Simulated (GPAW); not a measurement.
# Penn-model estimate of the electronic dielectric constant of cubic CsPbCl₃

## What is wanted

Exciton binding, refractive index and the screening of charged defects in CsPbCl₃ all call for the electronic dielectric constant $\varepsilon_\infty$, the response of the electrons with the ions held still. A quick route is Penn's model, which needs only the valence-electron density and one average gap. The usual choice for that gap is the strongest peak of the absorptive part $\varepsilon_2$. This memo tests that choice for the cubic phase and finds the gap that would have been needed.

## From absorption to one average gap

The starting point is the Kramers-Kronig relation at zero frequency,

$$\varepsilon_1(0)=1+\frac{2}{\pi}\int_0^\infty\frac{\varepsilon_2(\omega)}{\omega}\,d\omega .$$

Write the absorption as sharp lines at $\omega_j$ with strengths $f_j$:

$$\varepsilon_2(\omega)=\frac{\pi}{2}\,\omega_p^2\sum_j\frac{f_j}{\omega_j}\,\delta(\omega-\omega_j).$$

The sum rule $\int\omega\,\varepsilon_2\,d\omega=\frac{\pi}{2}\omega_p^2$ then requires $\sum_j f_j=1$. This is the first approximation: the valence electrons are taken to exhaust the sum rule by themselves. The integral gives

$$\varepsilon_1(0)=1+\omega_p^2\sum_j\frac{f_j}{\omega_j^2}.$$

The second approximation puts all the strength at one energy $E_P$:

$$\varepsilon=1+\left(\frac{\hbar\omega_p}{E_P}\right)^2 .$$

Read backwards, $1/E_P^2$ is the mean of $1/(\hbar\omega)^2$, weighted by oscillator strength.

## Penn's correction factor

Penn's model fills a sphere of radius $k_F$ with nearly free electrons and opens the same gap $E_P$ everywhere on its surface. A plane wave $\mathbf{k}$ mixes with $\mathbf{k}-2k_F\hat{\mathbf{k}}$. With $u=1-k/k_F$, their free energies differ by $4E_Fu$, so the transition energy is

$$\Delta=\sqrt{(4E_Fu)^2+E_P^2}.$$

The momentum matrix element lies along $\mathbf{k}$ and has the size $\hbar k_FE_P/\Delta$. One third of its square counts for a given field direction, which gives each electron the strength

$$f=\frac{2}{m_0\Delta}\,\frac{\hbar^2k_F^2E_P^2}{3\Delta^2}=\frac{4E_FE_P^2}{3\Delta^3}.$$

Averaging $f/\Delta^2$ over the sphere with weight $3(1-u)^2du$, and setting $x=E_P/4E_F$ and $u=xt$, gives

$$\varepsilon-1=\left(\frac{\hbar\omega_p}{E_P}\right)^2\int_0^{1/x}\frac{(1-xt)^2}{(1+t^2)^{5/2}}\,dt .$$

Penn's factor results when $(1+t^2)^{-5/2}$ is replaced by 1 up to $t=1$ and by 0 beyond:

$$A=\int_0^1(1-xt)^2dt=1-x+\frac{x^2}{3}.$$

This third approximation is generous. For small $x$ the upper limit may be taken to infinity, and the full integral is $\frac23-\frac23x+\frac13x^2$, about a third less than $A$.

## Working

The cell is a measured one; starting structures of one or more of the runs came from the Crystallography Open Database.

| quantity | symbol | value | unit | origin |
| --- | --- | --- | --- | --- |
| volume of the cell | $V$ | 176.1 | Å³ | from the cell |
| valence electrons in the cell: 1 Pb × 4 + 1 Cs × 1 + 3 Cl × 7 (filled d shells not counted) | $N$ | 26 | – | counted from the periodic table |
| origin of the cell | $\text{cell}$ | measured (diffraction) | – | structure |
| k-point mesh of the calculation | $\mathbf{k}$ | 6×6×6 | – | setting of the run |
| Lorentzian broadening of the spectrum | $\eta$ | 0.1 | eV | setting of the run |
| photon energy of the highest peak of ε₂ | $E_2$ | 3.426 | eV | computed [1] |
| least direct gap | $E_{g}^{dir}$ | 1.679 | eV | computed [2] |
| electronic dielectric constant, sum over all computed transitions | $\varepsilon_\infty$ | 4.811 | – | computed [1] |

[1] Computed: GPAW 26.7.0, DFT, LDA, plane-wave PAW (GPAW data sets), scalar-relativistic, linear-response TDDFT, optical limit.

[2] Computed: GPAW 26.7.0, DFT, LDA, plane-wave PAW (GPAW data sets), scalar-relativistic, bands on a dense mesh at fixed density.

Constants: $\hbar^2/2m_0$ = 3.81 eV Å²; $e^2/4\pi\varepsilon_0$ = 14.4 eV Å.

The valence-electron density is

$$n=\frac{N}{V}=\frac{26}{176.1\ \text{Å}^3}=0.1476\ \text{Å}^{-3}.$$

The plasma energy follows from

$$\hbar\omega_p=\sqrt{8\pi n\,\frac{e^2}{4\pi\varepsilon_0}\,\frac{\hbar^2}{2m_0}}=\sqrt{3.710\times14.4\times3.81}\ \text{eV}=14.27\ \text{eV}.$$

The units under the root are Å⁻³ · eV Å · eV Å² = eV², as they should be.

The Fermi wavenumber and energy are

$$k_F=(3\pi^2\times0.1476)^{1/3}\ \text{Å}^{-1}=1.635\ \text{Å}^{-1},$$

$$E_F=3.81\times1.635^2\ \text{eV}=10.18\ \text{eV}.$$

With the peak energy $E_2$ as the gap,

$$x=\frac{3.426}{4\times10.18}=0.08414,$$

$$A=1-0.08414+\frac{0.08414^2}{3}=0.9182.$$

One oscillator at the peak gives

$$\varepsilon_{1\mathrm{osc}}=1+\left(\frac{14.27}{3.426}\right)^2=18.35,$$

and Penn's factor lowers this to

$$\varepsilon_{\mathrm{Penn}}=1+0.9182\left(\frac{14.27}{3.426}\right)^2=16.93.$$

For the inverse question, the computed $\varepsilon_\infty$ is put into the one-oscillator formula:

$$E_P=\frac{14.27\ \text{eV}}{\sqrt{4.811-1}}=7.310\ \text{eV},\qquad \frac{E_P}{E_g^{dir}}=\frac{7.310}{1.679}=4.35.$$

If Penn's factor is kept, the required gap is smaller by $\sqrt{A}$, with $A$ taken at the new gap. Repeating the step until it settles gives $x\approx0.16$, $A\approx0.84$ and a Penn gap of roughly 6.7 eV.

| quantity | estimate | reference | unit | estimate less reference |
| --- | --- | --- | --- | --- |
| dielectric constant by Penn's model, against the sum over all computed transitions (independent particles, no local fields) | 16.93 | 4.811 (a) | – | +12.1 (+252 %) |
| dielectric constant by Penn's model, against the RPA with local fields | 16.93 | 4.260 (a) | – | +12.7 (+297 %) |
| average gap against the position of the highest ε₂ peak | 7.310 | 3.426 (a) | eV | +3.88 (+113 %) |

(a) Full calculation, as in [1].

## Weighing the miss

The model leaves out local fields, so the sum over transitions without them is the fair reference. The estimate is three and a half times too large. Peak and reference come from the same band structure, so the gap error of the functional does not explain the disagreement.

- **Peak position.** On this mesh the highest point of $\varepsilon_2$ may move by some tenths of an eV. Since $\varepsilon-1$ goes nearly as $E_2^{-2}$, a shift of 0.3 eV either way changes it by roughly a fifth.
- **Penn's factor.** The derivation shows that the full integral would cut $\varepsilon-1$ by about a third, leaving $\varepsilon$ near 12.
- **Electron count.** The six chlorine s electrons lie deep and respond weakly. Dropping them altogether removes a little under a quarter of $\varepsilon-1$. The outermost p shell of Cs, which is not counted in $N$, works the other way.

The full integral and the smaller count together still leave $\varepsilon$ near 9. The remaining error must lie mainly in placing all the strength at the peak.

## The number to use

Neither Penn estimate should enter a device model. The better provisional value is the computed 4.260, which includes local fields. It is probably somewhat high, because the computed gap lies in the red while the material absorbs only from the violet; a doubt of some 10 % is a rough allowance. It must not be used as the static dielectric constant, to which the polar lattice modes add a large part.

A better value needs a calculation with corrected quasiparticle energies, spin-orbit coupling (strong in the lead p states) and electron-hole attraction, on denser meshes. The direct experimental check is the refractive index in the transparent range, well below the absorption edge and above the lattice modes, extrapolated to long wavelength. It should be measured on the cubic phase, which is stable only above room temperature.

## What the miss says about CsPbCl₃

If the whole computed response came from transitions at the peak energy, about a fifth of the sum-rule strength would suffice, the share of some six electrons out of 26. The strongest peak is therefore not the centre of the spectrum, as it nearly is in the covalent semiconductors for which the model works well.

The chemistry suggests why. The lowest transitions lead from chlorine p states mixed with lead s into the empty lead p states, and these form only a small part of what the valence electrons can do. Most of the strength belongs to electrons held tightly on chlorine and lies at higher energies. This assignment is argued from the known bonding, not shown by a decomposition of the spectrum. It accounts for a material that has a strong absorption peak at low energy and yet screens weakly.

Wall times in the study that this comes from, which may hold more runs than are used here (GPAW, LDA, CsPbCl3, 5 atoms, cutoff 400 eV), all on 1 thread of Arm Neoverse V2, shared host:

| run | k-mesh | local-field cutoff | wall time |
| --- | --- | --- | --- |
| SCF | 4×4×4 | – | 11 s |
| states at fixed density | 6×6×6 | – | 2.9 min |
| dielectric function | 6×6×6 | 50 eV | 23 s |

Each time is that of one step. Some steps read the files of earlier runs, which need not all be listed here.
